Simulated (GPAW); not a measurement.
## Collinear magnetic orders of FeClO with GPAW

A self-consistent run ends on one state, which hangs on the start. Several orders of FeClO are started in GPAW and their energies compared.

Program: GPAW 26.7.0. Level of theory: PBE with U = 4.5 eV on Fe d; plane waves with GPAW's PAW setups, scalar-relativistic. Results are calculated unless marked as measured.

The database entry behind the starting cell differs from later determinations by our own check (an axis about 3.3 % short against later determinations), so it need not match the best structure at ambient conditions.

## 1. Set-up

The structure is orthorhombic, space group Pmmn (No. 59). The conventional cell has a = 3.300 Å, b = 3.750 Å, c = 7.650 Å, α = 90.00°, β = 90.00°, γ = 90.00°. Nearest to Fe lie 4 O at 1.88 to 2.15 Å and 2 Cl at 2.29 Å. Cl has 2 Fe at 2.29 Å nearest. Nearest to O lie 4 Fe at 1.88 to 2.15 Å. Farther neighbours and most contacts between anions are not listed.

## 2. Run 1 (ferro ++)

The parallel start comes first: it fits the smallest cell, keeps the most symmetry and shows whether parallel moments form. A Hubbard U of customary size acts on the open shell; it was not fitted to this crystal.

The input, order1.py:

```python
import json
import numpy as np
from ase import Atoms
from ase.parallel import paropen, parprint
from gpaw import GPAW

atoms = Atoms(['Fe', 'Fe', 'Cl', 'Cl', 'O', 'O'],
    cell=[[3.3, 0.0, 0.0],
         [0.0, 3.75, 0.0],
         [0.0, 0.0, 7.65]],
    scaled_positions=[[0.0, 0.5, 0.097],
         [0.5, 0.0, 0.903],
         [0.5, 0.5, 0.305],
         [0.0, 0.0, 0.695],
         [0.5, 0.5, 0.917],
         [0.0, 0.0, 0.083]],
    pbc=True,
    magmoms=[4.0, 4.0, 0.0, 0.0, 0.0, 0.0])
atoms.calc = GPAW(mode={'name': 'pw', 'ecut': 700},
    xc='PBE',
    kpts={'size': (8, 6, 4), 'gamma': True},
    occupations={'name': 'fermi-dirac', 'width': 0.05},
    convergence={'density': 1e-05, 'energy': 1e-05},
    maxiter=200,
    setups={'Fe': ':d,4.5'},
    symmetry={'tolerance': 1e-4},
    txt='order1.txt')
e = atoms.get_potential_energy(force_consistent=True)
res = {'free_energy': e, 'energy_sigma0': atoms.get_potential_energy(), 'fermi_energy': atoms.calc.get_fermi_level()}
res['moments'] = atoms.get_magnetic_moments().tolist()
res['total'] = atoms.get_magnetic_moment()
parprint('site moments (muB):', np.round(res['moments'], 3))
parprint(f"total moment: {res['total']:.3f} muB")
parprint(f'free energy: {e:.6f} eV')
atoms.calc.write('order1.gpw')
with paropen('results.json', 'w') as f:
    json.dump(res, f)
```

Started as:

```
$ OMP_NUM_THREADS=1 mpirun -n 4 gpaw python order1.py > order1.log
```

Numbers of over 12 decimals in the logs are rounded to 6 here.

The log of the run:

```text
site moments (muB): [4.182 4.182 0.142 0.142 0.288 0.288]
total moment: 10.000 muB
free energy: -34.845587 eV

--- order1.txt ---
Input parameters:
  mode=PW(ecut=700),
  convergence={'density': 1e-05, 'energy': 1e-05},
  kpts=MonkhorstPack(size=(8, 6, 4), gamma=True),
  maxiter=200,
  occupations=Occupations(name='fermi-dirac', width=0.05),
  setups={'Fe': ':d,4.5'},
  symmetry=Symmetry(tolerance=0.0001),
  xc=XC(name='PBE')

Diagonalizing LCAO Hamiltonian
Converting LCAO to pw mode
   .-------.
  /|       |
 * |  O    |
 | | Fe    |
 | |       |
 Cl|       |
 | |       |
 | |  Cl   |
 | |       |
 |Fe-------.
 O/       /
 *-------*

Atoms  # Å, Bohr magnetons
|   | symbol |        x |        y |        z |    initial magnetic moments |
|---|--------|----------|----------|----------|-----------------------------|
| 0 |     Fe | 0.000000 | 1.875000 | 0.742050 | ( 0.0000,  0.0000,  4.0000) |
| 1 |     Fe | 1.650000 | 0.000000 | 6.907950 | ( 0.0000,  0.0000,  4.0000) |
| 2 |     Cl | 1.650000 | 1.875000 | 2.333250 | ( 0.0000,  0.0000,  0.0000) |
| 3 |     Cl | 0.000000 | 0.000000 | 5.316750 | ( 0.0000,  0.0000,  0.0000) |
| 4 |      O | 1.650000 | 1.875000 | 7.015050 | ( 0.0000,  0.0000,  0.0000) |
| 5 |      O | 0.000000 | 0.000000 | 0.634950 | ( 0.0000,  0.0000,  0.0000) |

Unit cell  # Å
| periodic |        x |        y |        z |  lengths |    angles |
|----------|----------|----------|----------|----------|-----------|
|      yes | 3.300000 | 0.000000 | 0.000000 | 3.300000 | 90.000000 |
|      yes | 0.000000 | 3.750000 | 0.000000 | 3.750000 | 90.000000 |
|      yes | 0.000000 | 0.000000 | 7.650000 | 7.650000 | 90.000000 |

Number of symmetries: 4

BZ-sampling:
  Number of BZ points: 192
  Number of IBZ points: 60

  Monkhorst-Pack size: [8, 6, 4]
  Monkhorst-Pack shift: [0.0625, 0.083333, 0.125]

K-points  # in reciprocal-cell coordinates
|     |                                coordinates |     weight |
|-----|--------------------------------------------|------------|
|   0 | (  0.00000000,   0.00000000,   0.00000000) | 0.00520833 |
|   1 | (  0.00000000,   0.00000000,   0.25000000) | 0.01041667 |
|   2 | (  0.00000000,   0.00000000,   0.50000000) | 0.00520833 |
|   3 | (  0.00000000,   0.16666667,   0.00000000) | 0.01041667 |
|   4 | (  0.00000000,   0.16666667,   0.25000000) | 0.02083333 |
|   5 | (  0.00000000,   0.16666667,   0.50000000) | 0.01041667 |
|   6 | (  0.00000000,   0.33333333,   0.00000000) | 0.01041667 |
|   7 | (  0.00000000,   0.33333333,   0.25000000) | 0.02083333 |
|   8 | (  0.00000000,   0.33333333,   0.50000000) | 0.01041667 |
|   9 | (  0.00000000,   0.50000000,   0.00000000) | 0.00520833 |
| ... |                                            |            |
|  59 | (  0.50000000,   0.50000000,   0.50000000) | 0.00520833 |

Plane wave coefficients: 4012
Cutoff: 700.0 eV

Spin-components: 2 (collinear spins)
Bands:           34
Projectors:      32
Spin-degeneracy: 1
Datatype:        complex128

Parallelization:
  kpt:    4
  domain: 1
  band:   1

Density:
  Valence electrons: 42.0
  Components: 2
  Grid points: [21 24 48]
  Charge: 0.0  # |e|

Potential:
  Grid points: [21 24 48]

species:
  Fe:
    name:    Iron
    Z:       26.0
    valence: 8
    core:    18
    charge:  0.0  # [|e|]
    Hubbard: {U: 4.5,  # eV
              l: 2,
              scale: True}
    compensation charges:
      type: gauss
      rc: 0.33  # [Å]
      lmax: 2
    cutoffs:
      filter: 2.06  # [Å]
      core: 2.67  # [Å]
    projectors
    | kind |    occ | energy [eV] | rcut [Å] |
    |------|--------|-------------|----------|
    |   4s |  2.000 |      -5.291 |    1.164 |
    |   4p |  0.000 |      -1.326 |    1.058 |
    |   3d |  6.000 |      -7.505 |    1.058 |
    |    s |        |      21.920 |    1.164 |
    |    p |        |      25.885 |    1.058 |
    |    d |        |      19.706 |    1.058 |

    Using partial waves for Fe as LCAO basis

  Cl:
    name:    Chlorine
    Z:       17.0
    valence: 7
    core:    10
    charge:  0.0  # [|e|]
    compensation charges:
      type: gauss
      rc: 0.25  # [Å]
      lmax: 2
    cutoffs:
      filter: 1.40  # [Å]
      core: 1.49  # [Å]
    projectors
    | kind |    occ | energy [eV] | rcut [Å] |
    |------|--------|-------------|----------|
    |   3s |  2.000 |     -20.689 |    0.794 |
    |   3p |  5.000 |      -8.594 |    0.794 |
    |    s |        |       6.523 |    0.794 |
    |    p |        |      18.617 |    0.794 |
    |    d |        |       0.000 |    0.794 |

    Using partial waves for Cl as LCAO basis

  O:
    name:    Oxygen
    Z:       8.0
    valence: 6
    core:    2
    charge:  0.0  # [|e|]
    compensation charges:
      type: gauss
      rc: 0.21  # [Å]
      lmax: 2
    cutoffs:
      filter: 1.17  # [Å]
      core: 0.83  # [Å]
    projectors
    | kind |    occ | energy [eV] | rcut [Å] |
    |------|--------|-------------|----------|
    |   2s |  2.000 |     -23.961 |    0.688 |
    |   2p |  4.000 |      -9.029 |    0.598 |
    |    s |        |       3.251 |    0.688 |
    |    p |        |      18.182 |    0.598 |
    |    d |        |       0.000 |    0.619 |

    Using partial waves for O as LCAO basis

Reference energy: -98430.512594  # eV

eigensolver:
  PPCG
  Converge bands: occupied
  niter=2

density mixing:
  MSR1-Mixer
  Pratt-step length: 0.05
  Maximum mixing coefficient: 0.75
  Old densities: 10
  SVD Regularization: 0.005
  Good broyden scale: 1.0
  Trust region scale: 1.0
  Backstep threshold: 4.0
  History deletion threshold: 6.0
  Fourier metric: weight=20.0, sigma=0.015

occupation numbers:
  Fermi-Dirac:
    width: 0.0500  # eV

poisson solver:
  ecut: 5600.0  # eV

xc functional:
  name: PBE with 2 nearest neighbor stencil

convergence criteria:
- Maximum integral of absolute [dens]ity change: 1e-05 electrons / valence electron
- Maximum [total energy] change in last 3 cyles: 1e-05 eV / valence electron
- Maximum integral of absolute [eigenst]ate change: 4e-08 eV^2 / valence electron
maximum number of iterations: 200

SCF iterations
|iter     |      energy | eigst |  dens |  magmom |
|---------|-------------|-------|-------|---------|
|iter:   1|       0s |  -38.406731 | -0.06 |       |  +8.0042|
|iter:   2|       4s |  -37.078980 | -1.57 | -0.75 |  +8.1039|
|iter:   3|       7s |  -34.715779 | -0.74 | -0.79 |  +9.0920|
|iter:   4|      10s |  -34.792234 | -1.90 | -1.19 |  +9.4806|
|iter:   5|      14s |  -34.865722 | -2.14 | -1.42 |  +9.7798|
|iter:   6|      18s |  -34.842052 | -2.56 | -1.66 |  +9.9729|
|iter:   7|      21s |  -34.844572 | -3.80 | -2.24 | +10.0064|
|iter:   8|      24s |  -34.845542 | -4.30 | -2.61 | +10.0029|
|iter:   9|      28s |  -34.845581 | -5.44 | -3.19 | +10.0007|
|iter:  10|      31s |  -34.845586c| -6.32 | -3.61 |  +9.9997|
|iter:  11|      34s |  -34.845586c| -7.52c| -4.33 |  +9.9999|
|iter:  12|      36s |  -34.845586c| -7.70c| -4.92 | +10.0000|
|iter:  13|      38s |  -34.845586c| -8.21c| -5.19c| +10.0000|

Converged in 13 steps
Energy contributions relative to reference atoms: (reference = -98430.512594)

Energy contributions:
  Kinetic:          79.377492
  Coulomb:         -68.470414
  Zero:              0.640626
  External:          0.000000
  Xc:              -46.393289
  Entropy:          -0.000001
  Spinorbit:         0.000000
  ----------------------------
  Free energy:     -34.845587
  Extrapolated:    -34.845586

dipole moment: (-29.738604, -33.793866, -0.000073)  # |e|*Ang

Total magnetic moment: (0.000000, 0.000000, 9.999968)

Local magnetic moments
|        x |        y |        z |
|----------|----------|----------|
| 0.000000 | 0.000000 | 4.181993 |  # Fe   0
| 0.000000 | 0.000000 | 4.181992 |  # Fe   1
| 0.000000 | 0.000000 | 0.141638 |  # Cl   2
| 0.000000 | 0.000000 | 0.141639 |  # Cl   3
| 0.000000 | 0.000000 | 0.288028 |  # O    4
| 0.000000 | 0.000000 | 0.288027 |  # O    5

Fermi level: 4.195
Eigenvalues  # (at kpt = [0.000, 0.000, 0.000])
| band index |      eig [eV] | occ [0-1] |      eig [eV] | occ [0-1] |
|------------|---------------|-----------|---------------|-----------|
|          0 |       -15.681 |     1.000 |       -14.945 |     1.000 |
|        ... |               |           |               |           |
|         13 |        -2.308 |     1.000 |         2.498 |     1.000 |
|         14 |        -1.388 |     1.000 |         2.669 |     1.000 |
|         15 |        -0.090 |     1.000 |         2.760 |     1.000 |
|         16 |         0.146 |     1.000 |         4.735 |     0.000 |
|         17 |         0.297 |     1.000 |         4.946 |     0.000 |
|         18 |         0.503 |     1.000 |         5.479 |     0.000 |
|         19 |         0.907 |     1.000 |         5.641 |     0.000 |
|         20 |         1.944 |     1.000 |         5.924 |     0.000 |
|         21 |         2.414 |     1.000 |         5.965 |     0.000 |
|         22 |         2.420 |     1.000 |         6.325 |     0.000 |
|         23 |         2.565 |     1.000 |         6.445 |     0.000 |
|         24 |         2.677 |     1.000 |         6.469 |     0.000 |
|         25 |         3.126 |     1.000 |         6.522 |     0.000 |
|         26 |         8.816 |     0.000 |         9.637 |     0.000 |
|         27 |        11.445 |     0.000 |        11.934 |     0.000 |
|         28 |        11.595 |     0.000 |        12.524 |     0.000 |
|        ... |               |           |               |           |
|         33 |        16.492 |     0.000 |        17.440 |     0.000 |

Gap: 1.141 eV
Transition (v -> c):
  (s=0, k=45, n=25, [0.38, 0.50, 0.00]) -> (s=1, k=0, n=16, [0.00, 0.00, 0.00])
Direct/indirect transitions are different
Direct gap: 1.500 eV
Transition at: (s=0->1, k=2, n=25, [0.00, 0.00, 0.50])
```

Run time: 47 s. Hardware: 4 MPI ranks of Intel Xeon 6975P-C (Granite Rapids), shared host; peak memory 1.2 GiB; 3.1 min of CPU time.

Spin moment in the augmentation sphere by atom:

| atom | spin moment in the augmentation sphere (μB) |
| --- | --- |
| Fe1 | 4.18 |
| Fe2 | 4.18 |
| Cl3 | 0.14 |
| Cl4 | 0.14 |
| O5 | 0.29 |
| O6 | 0.29 |

This step gave:

```yaml
magnetization: 10.000 μB
final_state: ferromagnetic
```

After 13 cycles the largest moment stands at 4.18 μB.

## 3. Order 2, typed as antiferro +-

Reversing part of the moments tests the sign of the couplings between them.

order2.py is the script of step 2 with these lines changed:

```diff
@@ -17,3 +17,3 @@
     pbc=True,
-    magmoms=[4.0, 4.0, 0.0, 0.0, 0.0, 0.0])
+    magmoms=[4.0, -4.0, 0.0, 0.0, 0.0, 0.0])
 atoms.calc = GPAW(mode={'name': 'pw', 'ecut': 700},
@@ -26,3 +26,3 @@
     symmetry={'tolerance': 1e-4},
-    txt='order1.txt')
+    txt='order2.txt')
 e = atoms.get_potential_energy(force_consistent=True)
@@ -34,3 +34,3 @@
 parprint(f'free energy: {e:.6f} eV')
-atoms.calc.write('order1.gpw')
+atoms.calc.write('order2.gpw')
 with paropen('results.json', 'w') as f:
```

Started as:

```
$ OMP_NUM_THREADS=1 mpirun -n 4 gpaw python order2.py > order2.log
```

The log of the run:

```text
site moments (muB): [ 4.171 -4.171  0.128 -0.128 -0.034  0.034]
total moment: -0.000 muB
free energy: -34.841939 eV

--- order2.txt ---
Input parameters:
  mode=PW(ecut=700),
  convergence={'density': 1e-05, 'energy': 1e-05},
  kpts=MonkhorstPack(size=(8, 6, 4), gamma=True),
  maxiter=200,
  occupations=Occupations(name='fermi-dirac', width=0.05),
  setups={'Fe': ':d,4.5'},
  symmetry=Symmetry(tolerance=0.0001),
  xc=XC(name='PBE')

Diagonalizing LCAO Hamiltonian
Converting LCAO to pw mode
   .-------.
  /|       |
 * |  O    |
 | | Fe    |
 | |       |
 Cl|       |
 | |       |
 | |  Cl   |
 | |       |
 |Fe-------.
 O/       /
 *-------*

Atoms  # Å, Bohr magnetons
|   | symbol |        x |        y |        z |    initial magnetic moments |
|---|--------|----------|----------|----------|-----------------------------|
| 0 |     Fe | 0.000000 | 1.875000 | 0.742050 | ( 0.0000,  0.0000,  4.0000) |
| 1 |     Fe | 1.650000 | 0.000000 | 6.907950 | ( 0.0000,  0.0000, -4.0000) |
| 2 |     Cl | 1.650000 | 1.875000 | 2.333250 | ( 0.0000,  0.0000,  0.0000) |
| 3 |     Cl | 0.000000 | 0.000000 | 5.316750 | ( 0.0000,  0.0000,  0.0000) |
| 4 |      O | 1.650000 | 1.875000 | 7.015050 | ( 0.0000,  0.0000,  0.0000) |
| 5 |      O | 0.000000 | 0.000000 | 0.634950 | ( 0.0000,  0.0000,  0.0000) |

Unit cell  # Å
| periodic |        x |        y |        z |  lengths |    angles |
|----------|----------|----------|----------|----------|-----------|
|      yes | 3.300000 | 0.000000 | 0.000000 | 3.300000 | 90.000000 |
|      yes | 0.000000 | 3.750000 | 0.000000 | 3.750000 | 90.000000 |
|      yes | 0.000000 | 0.000000 | 7.650000 | 7.650000 | 90.000000 |

Number of symmetries: 4

BZ-sampling:
  Number of BZ points: 192
  Number of IBZ points: 60

  Monkhorst-Pack size: [8, 6, 4]
  Monkhorst-Pack shift: [0.0625, 0.083333, 0.125]

Plane wave coefficients: 4012
Cutoff: 700.0 eV

Spin-components: 2 (collinear spins)
Bands:           30
Projectors:      32
Spin-degeneracy: 1
Datatype:        complex128

Parallelization:
  kpt:    4
  domain: 1
  band:   1

Density:
  Valence electrons: 42.0
  Components: 2
  Grid points: [21 24 48]
  Charge: 0.0  # |e|

Potential:
  Grid points: [21 24 48]

[... setups left out ...]
Reference energy: -98430.512594  # eV

eigensolver:
  PPCG
  Converge bands: occupied
  niter=2

density mixing:
  MSR1-Mixer
  Pratt-step length: 0.05
  Maximum mixing coefficient: 0.75
  Old densities: 10
  SVD Regularization: 0.005
  Good broyden scale: 1.0
  Trust region scale: 1.0
  Backstep threshold: 4.0
  History deletion threshold: 6.0
  Fourier metric: weight=20.0, sigma=0.015

occupation numbers:
  Fermi-Dirac:
    width: 0.0500  # eV

poisson solver:
  ecut: 5600.0  # eV

xc functional:
  name: PBE with 2 nearest neighbor stencil

convergence criteria:
- Maximum integral of absolute [dens]ity change: 1e-05 electrons / valence electron
- Maximum [total energy] change in last 3 cyles: 1e-05 eV / valence electron
- Maximum integral of absolute [eigenst]ate change: 4e-08 eV^2 / valence electron
maximum number of iterations: 200

SCF iterations
|iter     |      energy | eigst |  dens |  magmom |
|---------|-------------|-------|-------|---------|
|iter:   1|       0s |  -38.462131 | -0.06 |       |  -0.0000|
|iter:   2|       3s |  -37.120681 | -1.49 | -0.76 |  -0.0000|
|iter:   3|       6s |  -34.754176 | -0.64 | -0.81 |  -0.0000|
|iter:   4|       9s |  -34.790694 | -1.90 | -1.27 |  -0.0000|
|iter:   5|      12s |  -34.850702 | -1.78 | -1.47 |  -0.0000|
|iter:   6|      15s |  -34.841327 | -2.53 | -1.88 |  -0.0000|
|iter:   7|      18s |  -34.841025 | -3.82 | -2.28 |  -0.0000|
|iter:   8|      21s |  -34.841772 | -4.64 | -2.76 |  -0.0000|
|iter:   9|      24s |  -34.841920 | -5.31 | -3.13 |  -0.0000|
|iter:  10|      27s |  -34.841937c| -6.02 | -3.55 |  +0.0000|
|iter:  11|      30s |  -34.841939c| -6.84 | -4.09 |  -0.0000|
|iter:  12|      33s |  -34.841939c| -7.46c| -4.56 |  +0.0000|
|iter:  13|      34s |  -34.841939c| -7.67c| -4.71 |  -0.0000|
|iter:  14|      35s |  -34.841939c| -7.89c| -5.17c|  -0.0000|

Converged in 14 steps
Energy contributions relative to reference atoms: (reference = -98430.512594)

Energy contributions:
  Kinetic:          78.738181
  Coulomb:         -68.149451
  Zero:              0.640236
  External:          0.000000
  Xc:              -46.070904
  Entropy:          -0.000000
  Spinorbit:         0.000000
  ----------------------------
  Free energy:     -34.841939
  Extrapolated:    -34.841939

dipole moment: (-29.741697, -33.797394, -0.000049)  # |e|*Ang

Total magnetic moment: (0.000000, 0.000000, -0.000000)

Local magnetic moments
|        x |        y |         z |
|----------|----------|-----------|
| 0.000000 | 0.000000 |  4.170629 |  # Fe   0
| 0.000000 | 0.000000 | -4.170635 |  # Fe   1
| 0.000000 | 0.000000 |  0.128494 |  # Cl   2
| 0.000000 | 0.000000 | -0.128493 |  # Cl   3
| 0.000000 | 0.000000 | -0.033744 |  # O    4
| 0.000000 | 0.000000 |  0.033749 |  # O    5

Fermi level: 4.418
Eigenvalues  # (at kpt = [0.000, 0.000, 0.000])
| band index |      eig [eV] | occ [0-1] |      eig [eV] | occ [0-1] |
|------------|---------------|-----------|---------------|-----------|
|          0 |       -15.371 |     1.000 |       -15.371 |     1.000 |
|        ... |               |           |               |           |
|         13 |         0.560 |     1.000 |         0.560 |     1.000 |
|         14 |         0.851 |     1.000 |         0.851 |     1.000 |
|         15 |         0.863 |     1.000 |         0.863 |     1.000 |
|         16 |         2.235 |     1.000 |         2.235 |     1.000 |
|         17 |         2.383 |     1.000 |         2.383 |     1.000 |
|         18 |         2.559 |     1.000 |         2.559 |     1.000 |
|         19 |         2.573 |     1.000 |         2.573 |     1.000 |
|         20 |         2.969 |     1.000 |         2.969 |     1.000 |
|         21 |         5.214 |     0.000 |         5.214 |     0.000 |
|         22 |         5.309 |     0.000 |         5.309 |     0.000 |
|         23 |         5.755 |     0.000 |         5.755 |     0.000 |
|         24 |         6.323 |     0.000 |         6.323 |     0.000 |
|         25 |         6.386 |     0.000 |         6.386 |     0.000 |
|         26 |         9.173 |     0.000 |         9.173 |     0.000 |
|         27 |        11.726 |     0.000 |        11.726 |     0.000 |
|         28 |        11.937 |     0.000 |        11.937 |     0.000 |
|         29 |        12.375 |     0.000 |        12.375 |     0.000 |

Gap: 1.427 eV
Transition (v -> c):
  (s=0, k=57, n=20, [0.50, 0.50, 0.00]) -> (s=0, k=48, n=21, [0.50, 0.00, 0.00])
Direct/indirect transitions are different
Direct gap: 1.631 eV
Transition at: (s=0, k=9, n=20, [0.00, 0.50, 0.00])
```

It took 43 s on 4 MPI ranks; peak memory 1.2 GiB; 2.8 min of CPU time.

Spin moment in the augmentation sphere by atom:

| atom | spin moment in the augmentation sphere (μB) |
| --- | --- |
| Fe1 | 4.17 |
| Fe2 | -4.17 |
| Cl3 | 0.13 |
| Cl4 | -0.13 |
| O5 | -0.03 |
| O6 | 0.03 |

Numbers from this step:

```
magnetization : 0 μB
final state   : antiferromagnetic
```

It lies 1.82 meV a seeded atom over the first start, and its largest moment is 4.17 μB against 4.18 μB.

(Part 1 of 2 ends here.)

[Logs and program files are shortened in this print: banners, set-up blocks, solver, clock and traceback lines can be left out without a mark of their own.]

[Logs are printed without paths, hosts, clocks, repeated set-up lines and the standing remarks that a program may print on its own settings, such as how far it seeks lower states.]

[Hosts, paths, dates, database ids (printed as entryN), source tags and the programs' standing remarks are cut or masked in the printed files.]

[Where a cell is said to come from a database of computed structures, the database is the Materials Project.]
